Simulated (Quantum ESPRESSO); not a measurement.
# Re (Rhenium): phonons by level of theory, part 3 of 3

Aim: how far do the phonons of Re (Rhenium) hang on the functional and the potentials?

Quantum ESPRESSO 7.5; DFT LDA, scalar-relativistic, plane waves, PseudoDojo norm-conserving pseudopotentials.

So far, frequency from linear response (cm⁻¹): step 11 (check by a frozen phonon, PBE, PseudoDojo NC) 118; step 12 (mode 4) 96.6.

## (13) Relaxation, PBEsol, PseudoDojo NC

The potential files change with the level, under the same file names as before.

This step: DFT PBEsol, scalar-relativistic, plane waves, PseudoDojo norm-conserving pseudopotentials (Quantum ESPRESSO 7.5).

The input, relax.in:

```
 &control
    calculation='vc-relax',
    prefix='x',
    outdir='./tmp',
    pseudo_dir='./pseudo',
    tprnfor=.true.,
    tstress=.true.,
    forc_conv_thr=2.0d-05,
    etot_conv_thr=1.0d-07,
    nstep=40,
 /
 &system
    ibrav=0,
    nat=2,
    ntyp=1,
    ecutwfc=86,
    occupations='smearing',
    smearing='mv',
    degauss=0.02,
 /
 &electrons
    conv_thr=1.0d-11,
    mixing_beta=0.7,
    electron_maxstep=100,
 /
 &ions
 /
 &cell
    press_conv_thr=0.2,
 /
ATOMIC_SPECIES
 Re    186.2070  Re.upf
CELL_PARAMETERS angstrom
     2.734540014    0.000000000    0.000000000
    -1.367270007    2.368181120    0.000000000
     0.000000000    0.000000000    4.417919598
ATOMIC_POSITIONS crystal
 Re     0.333333333   0.666666667   0.250000000
 Re     0.666666667   0.333333333   0.750000000
K_POINTS automatic
 15 15 8 0 0 0
```

Run with:

```sh
$ OMP_NUM_THREADS=1 mpirun -n 8 pw.x -nk 8 -in relax.in > relax.out
```

Log:

```text
[banners, grids, parts of the stress and lines that vanish by symmetry left out]
[banner, memory and clock lines left out]
Program PWSCF v.7.5

[...]
kinetic-energy cutoff     =      86.0000  Ry
     charge density cutoff     =     344.0000  Ry
     scf convergence threshold =      1.0E-11
[...]
energy convergence thresh.=      1.0E-07
     force convergence thresh. =      2.0E-05
     press convergence thresh. =      2.0E-01
     Exchange-correlation= PBESOL
                           (   1   4  10   8   0   0   0)
[...]
24 Sym. Ops., with inversion, found (12 have fractional translation)
[...]
number of k points=   135  Marzari-Vanderbilt smearing, width (Ry)=  0.0200
[...]
End of self-consistent calculation
[...]
the Fermi energy is    24.7615 ev
!    total energy              =    -347.13229995 Ry
[...]
charge density cutoff     =     344.0000  Ry
     scf convergence threshold =      1.0E-13
[...]
press convergence thresh. =      2.0E-01
     Exchange-correlation= PBESOL
                           (   1   4  10   8   0   0   0)
[...]
24 Sym. Ops., with inversion, found (12 have fractional translation)
[...]
number of k points=   135  Marzari-Vanderbilt smearing, width (Ry)=  0.0200
[...]
End of self-consistent calculation
[...]
the Fermi energy is    24.2750 ev
!    total energy              =    -347.13308411 Ry
[...]
convergence has been achieved in  11 iterations
[...]
atom    1 type  1   force =     0.00000000    0.00000000   -0.00000000
     atom    2 type  1   force =    -0.00000000   -0.00000000    0.00000000
     Total force =     0.000000     Total SCF correction =     0.000000
[...]
total   stress  (Ry/bohr**3)                   (kbar)     P=        0.04
[...]
XML data file, charge density, pseudopotentials, collected wavefunctions
```

The job ended after 56 s (8 MPI ranks of Arm Neoverse V2, shared host).

The steps of the relaxation:

```tsv
step	energy less that of the first step (eV)	largest force (eV/Å)	pressure (GPa)	volume (Å³)
1	0.0000	0.0000	6.97	28.61
2	0.0011	0.0000	-6.88	29.64
3	-0.0106	0.0000	-0.08	29.11
4	-0.0106	0.0000	0.00	29.10
5	-0.0106	0.0000	0.00	29.10
6	-0.0107	0.0000	0.00	29.10
```

```tsv
conventional cell, symmetrised	before	after	change
a (Å)	2.735	2.749	+0.5 %
b (Å)	2.735	2.749	+0.5 %
c (Å)	4.418	4.446	+0.6 %
volume (Å³/atom)	14.30	14.55	+1.7 %
```

The relaxed structure:

```
CELL_PARAMETERS angstrom
2.74922 0.00000 0.00000
-1.37461 2.38090 0.00000
0.00000 0.00000 4.44619
ATOMIC_POSITIONS crystal
Re 0.33333 0.66667 0.25000
Re 0.66667 0.33333 0.75000
```

Read from the output:

```yaml
volume_per_atom: 14.55 Å³
pressure: 0.004 GPa
```

The volume changes by +1.7 % from the cell with which this run began.

## (14) Self-consistent run for the response, PBEsol, PseudoDojo NC

The input, scf.in:

```
 &control
    calculation='scf',
    prefix='x',
    outdir='./tmp',
    pseudo_dir='./pseudo',
    tprnfor=.true.,
    tstress=.true.,
 /
 &system
    ibrav=0,
    nat=2,
    ntyp=1,
    ecutwfc=72.0,
    occupations='smearing',
    smearing='mv',
    degauss=0.02,
 /
 &electrons
    conv_thr=1.0d-12,
    mixing_beta=0.7,
    electron_maxstep=100,
 /
ATOMIC_SPECIES
 Re    186.2070  Re.upf
CELL_PARAMETERS angstrom
     2.749224787    0.000000000    0.000000000
    -1.374612393    2.380898506    0.000000000
     0.000000000    0.000000000    4.446185251
ATOMIC_POSITIONS crystal
 Re     0.333333333   0.666666667   0.250000000
 Re     0.666666667   0.333333333   0.750000000
K_POINTS automatic
 15 15 8 0 0 0
```

Run with:

```sh
$ OMP_NUM_THREADS=1 mpirun -n 8 pw.x -nk 8 -in scf.in > scf.out
```

Log:

```text
[banners, grids, parts of the stress and lines that vanish by symmetry left out]
[banner, memory and clock lines left out]
Program PWSCF v.7.5

[...]
kinetic-energy cutoff     =      72.0000  Ry
     charge density cutoff     =     288.0000  Ry
     scf convergence threshold =      1.0E-12
[...]
Exchange-correlation= PBESOL
                           (   1   4  10   8   0   0   0)
[...]
24 Sym. Ops., with inversion, found (12 have fractional translation)
[...]
number of k points=   135  Marzari-Vanderbilt smearing, width (Ry)=  0.0200
[...]
End of self-consistent calculation
[...]
the Fermi energy is    24.2751 ev
!    total energy              =    -347.13291251 Ry
[...]
convergence has been achieved in   9 iterations
[...]
atom    1 type  1   force =     0.00000000    0.00000000    0.00000000
     atom    2 type  1   force =     0.00000000   -0.00000000    0.00000000
     Total force =     0.000000     Total SCF correction =     0.000000
[...]
total   stress  (Ry/bohr**3)                   (kbar)     P=       -0.18
[...]
XML data file, charge density, pseudopotentials, collected wavefunctions
```

The job ended after 11 s (8 MPI ranks).

Numbers from this step:

* pressure: -0.018 GPa

## (15) Linear response at Γ, PBEsol, PseudoDojo NC

It starts from a fresh copy of the ground state of step 14.

The input, ph.in:

```
phonons
 &inputph
    prefix='x',
    outdir='./tmp',
    fildyn='g.dyn',
    tr2_ph=1.0d-18,
    alpha_mix(1)=0.4,
    nmix_ph=8,
 /
0.000000000000 0.000000000000 0.000000000000
```

Run with:

```sh
$ OMP_NUM_THREADS=1 mpirun -n 8 ph.x -nk 8 -in ph.in > ph.out
```

Log:

```text
[banners, grids, parts of the stress and lines that vanish by symmetry left out]
[banner, memory and clock lines left out]
Program PHONON v.7.5

[...]
Exchange-correlation= PBESOL
                           (   1   4  10   8   0   0   0)
[...]
kinetic-energy cut-off    =      72.0000  Ry
     charge density cut-off    =     288.0000  Ry
     convergence threshold     =      1.0E-18
[...]
Exchange-correlation= PBESOL
                           (   1   4  10   8   0   0   0)
[...]
q = (   0.0000000   0.0000000   0.0000000 )
     25 Sym.Ops. (with q -> -q+G )
     G cutoff =  196.9024  (  16239 G-vectors)     FFT grid: ( 30, 30, 48)
     number of k points=   135  Marzari-Vanderbilt smearing, width (Ry)=  0.0200
[...]
Mode symmetry, D_6h(6/mmm) point group:
[...]
Representation #   1 mode #   1
[...]
End of self-consistent calculation
     Convergence has been achieved
     Representation #   2 modes #   2   3
[...]
End of self-consistent calculation
     Convergence has been achieved
     Representation #   3 mode #   4
[...]
End of self-consistent calculation
     Convergence has been achieved
     Representation #   4 modes #   5   6
[...]
End of self-consistent calculation
     Convergence has been achieved
[...]
q = (    0.000000000   0.000000000   0.000000000 )
[...]
freq (    1) =      -0.095708 [THz] =      -3.192473 [cm-1]
     freq (    2) =      -0.093211 [THz] =      -3.109175 [cm-1]
     freq (    3) =      -0.093211 [THz] =      -3.109175 [cm-1]
     freq (    4) =       3.185404 [THz] =     106.253634 [cm-1]
     freq (    5) =       3.652087 [THz] =     121.820495 [cm-1]
     freq (    6) =       3.652087 [THz] =     121.820495 [cm-1]
[...]
Mode symmetry, D_6h(6/mmm) point group:
     freq (   1-   1) =         -3.2  [cm-1]   --> A_2u            I
     freq (   2-   3) =         -3.1  [cm-1]   --> E_1u            I
     freq (   4-   4) =        106.3  [cm-1]   --> B_1g
     freq (   5-   6) =        121.8  [cm-1]   --> E_2g            R
```

Wall time 2.5 min (8 MPI ranks).

Numbers from this step:

```yaml
largest_acoustic_frequency_at_the_zone_centre_before_the_sum_rule: -3.19 cm⁻¹
highest_optical_zone_centre_mode_no_lo_to_term: 121.8 cm⁻¹
lowest_optical_zone_centre_mode: 106.2 cm⁻¹
```

The acoustic modes at Γ come out as far as 3.2 cm⁻¹ from zero, where they should vanish, a small numerical error.

## (16) Zone-centre analysis, PBEsol, PseudoDojo NC

The input, dynmat.in:

```
 &input
    fildyn='g.dyn',
    asr='crystal',
    fileig='dynmat.eig',
 /
```

Run with:

```sh
$ dynmat.x -in dynmat.in > dynmat.out
```

Log:

```text
[banner, memory and clock lines left out]
Program DYNMAT v.7.5

     Reading Dynamical Matrix from file g.dyn
     ...Force constants read
     ...epsilon and Z* not read (not found on file)
     Acoustic Sum Rule: || Z*(ASR) - Z*(orig)|| =    0.000000E+00
     Acoustic Sum Rule: ||dyn(ASR) - dyn(orig)||=    2.403230E-04
     A direction for q was not specified:TO-LO splitting will be absent

     Polarizability (A^3 units)
     multiply by 1.000000 for Clausius-Mossotti correction
         0.000000    0.000000    0.000000
         0.000000    0.000000    0.000000
         0.000000    0.000000    0.000000

     IR activities are in (D/A)^2/amu units

# mode   [cm-1]    [THz]      IR
    1      0.00    0.0000    0.0000
    2      0.00    0.0000    0.0000
    3      0.00    0.0000    0.0000
    4    106.25    3.1854    0.0000
    5    121.82    3.6521    0.0000
    6    121.82    3.6521    0.0000
```

Wall time 0.47 s (1 thread).

Unit eigenvectors of the mass-weighted matrix after the sum rule; no LO-TO term. Modes at Γ:

```tsv
mode	frequency (cm⁻¹)	symmetry
1	0.0	acoustic
2	0.0	acoustic
3	0.0	acoustic
4	106.2	B1g
5	121.8	E2g
6	121.8	E2g
```

With PBEsol and PseudoDojo NC the highest optical mode lies at 122 cm⁻¹, +0.3 % from the first level, in a cell 1.7 % larger.

## (17) Check by a frozen phonon, PBEsol, PseudoDojo NC

The atoms are moved along one mode, by 0.015 Å at most in any Cartesian component, and the restoring forces give its frequency without the response code: a check of the response kernel of this functional.

The input, frozen.in:

```
 &control
    calculation='scf',
    prefix='x',
    outdir='./tmp',
    pseudo_dir='./pseudo',
    tprnfor=.true.,
 /
 &system
    ibrav=0,
    nat=2,
    ntyp=1,
    ecutwfc=72.0,
    occupations='smearing',
    smearing='mv',
    degauss=0.02,
 /
 &electrons
    conv_thr=1.0d-11,
    mixing_beta=0.7,
    electron_maxstep=100,
 /
ATOMIC_SPECIES
 Re    186.2070  Re.upf
CELL_PARAMETERS angstrom
     2.749224787    0.000000000    0.000000000
    -1.374612393    2.380898506    0.000000000
     0.000000000    0.000000000    4.446185251
ATOMIC_POSITIONS crystal
 Re     0.338789417   0.666666667   0.250000000
 Re     0.661210583   0.333333333   0.750000000
K_POINTS automatic
 15 15 8 0 0 0
```

Run with:

```sh
$ OMP_NUM_THREADS=1 mpirun -n 8 pw.x -nk 8 -in frozen.in > frozen.out
```

Log:

```text
[banners, grids, parts of the stress and lines that vanish by symmetry left out]
[banner, memory and clock lines left out]
Program PWSCF v.7.5

[...]
kinetic-energy cutoff     =      72.0000  Ry
     charge density cutoff     =     288.0000  Ry
     scf convergence threshold =      1.0E-11
[...]
Exchange-correlation= PBESOL
                           (   1   4  10   8   0   0   0)
[...]
4 Sym. Ops., with inversion, found ( 2 have fractional translation)
[...]
number of k points=   565  Marzari-Vanderbilt smearing, width (Ry)=  0.0200
[...]
End of self-consistent calculation
[...]
the Fermi energy is    24.2767 ev
!    total energy              =    -347.13274452 Ry
[...]
convergence has been achieved in   9 iterations
[...]
atom    1 type  1   force =    -0.00592008    0.00003239    0.00000000
     atom    2 type  1   force =     0.00592008   -0.00003239    0.00000000
     Total force =     0.008372     Total SCF correction =     0.000000

     XML data file, charge density, pseudopotentials, collected wavefunctions
```

Elapsed: 38 s, on 8 MPI ranks; 5.1 min of CPU time.

Numbers from this step:

```
frequency from the forces      : 121.7 cm⁻¹
frequency from linear response : 121.8 cm⁻¹
```

The forces give 121.7 cm⁻¹ against 121.8 cm⁻¹ from linear response after the sum rule.

## (18) Check by a frozen phonon, PBEsol, PseudoDojo NC

The atoms are moved along one mode, by 0.015 Å at most in any Cartesian component, and the restoring forces give its frequency without the response code: a check of the response kernel of this functional.

frozen.in: that of step 17 with these lines changed.

```diff
@@ -28,4 +28,4 @@
 ATOMIC_POSITIONS crystal
- Re     0.338789417   0.666666667   0.250000000
- Re     0.661210583   0.333333333   0.750000000
+ Re     0.333333333   0.666666667   0.253373679
+ Re     0.666666667   0.333333333   0.746626321
 K_POINTS automatic
```

Log:

```text
[banners, grids, parts of the stress and lines that vanish by symmetry left out]
[banner, memory and clock lines left out]
Program PWSCF v.7.5

[...]
kinetic-energy cutoff     =      72.0000  Ry
     charge density cutoff     =     288.0000  Ry
     scf convergence threshold =      1.0E-11
[...]
Exchange-correlation= PBESOL
                           (   1   4  10   8   0   0   0)
[...]
12 Sym. Ops., with inversion, found
[...]
number of k points=   192  Marzari-Vanderbilt smearing, width (Ry)=  0.0200
[...]
End of self-consistent calculation
[...]
the Fermi energy is    24.2720 ev
!    total energy              =    -347.13278097 Ry
[...]
convergence has been achieved in  11 iterations
[...]
atom    1 type  1   force =     0.00000000    0.00000000   -0.00476664
     atom    2 type  1   force =    -0.00000000   -0.00000000    0.00476664
     Total force =     0.006741     Total SCF correction =     0.000016

     XML data file, charge density, pseudopotentials, collected wavefunctions
```

Wall time 15 s (8 MPI ranks); 2 min of CPU time.

Read from the output:

| Property | Result |
| --- | --- |
| frequency from the forces | 109.2 cm⁻¹ |
| frequency from linear response | 106.2 cm⁻¹ |

The forces give 109.2 cm⁻¹ against 106.2 cm⁻¹ from linear response after the sum rule.

## (19) The ladder

Crystal sum rule. Levels:

```tsv
functional	potentials	ecutwfc (Ry)	k mesh	volume (Å³/atom)	pressure (GPa)	gap (eV)	optical mode 1 (cm⁻¹)	optical mode 2 (cm⁻¹)	optical mode 3 (cm⁻¹)	mean ε∞	CPU time (s)
LDA	PseudoDojo norm-conserving	72	15x15x8	14.3	-0.03	0	107.4	121.5	121.5	–	1263
PBE	PseudoDojo norm-conserving	72	15x15x8	14.94	-0.01	0	96.61	118.2	118.2	–	1310
PBEsol	PseudoDojo norm-conserving	72	15x15x8	14.55	-0.02	0	106.2	121.8	121.8	–	1299
```

## (20) Results

```
space group after relaxation                                                        : P6_3/mmc
volume per atom                                                                     : 14.3 Å³
highest optical zone-centre mode (no LO-TO term)                                    : 121.5 cm⁻¹
lowest optical zone-centre mode                                                     : 107.4 cm⁻¹
imaginary optical modes at the zone centre, first level (no q mesh in this session) : none
highest listed optical mode, LDA with PseudoDojo NC                                 : 121.5 cm⁻¹
highest listed optical mode, PBE with PseudoDojo NC                                 : 118.2 cm⁻¹
highest listed optical mode, PBEsol with PseudoDojo NC                              : 121.8 cm⁻¹
```

Counted from their means, the levels span 4.4 % in volume and 3.0 % in the highest listed mode. At the LDA level the optical modes of Re (Rhenium) at the zone centre run from 107 to 121 cm⁻¹. These are harmonic frequencies at zero temperature: anharmonic shifts and linewidths and thermal expansion are left out. Spin-orbit coupling is left out, which can matter for the heavy elements here. In a metal the frequencies hang on the k mesh and the smearing, most of all near Kohn anomalies.

[Host names and launcher messages were left out of these logs when they were recorded.]

[Logs are printed without paths, hosts, clocks, repeated set-up lines and the standing remarks that a program may print on its own settings, such as how far it seeks lower states.]

[Hosts, paths, dates, database ids (printed as entryN), source tags and the programs' standing remarks are cut or masked in the printed files.]
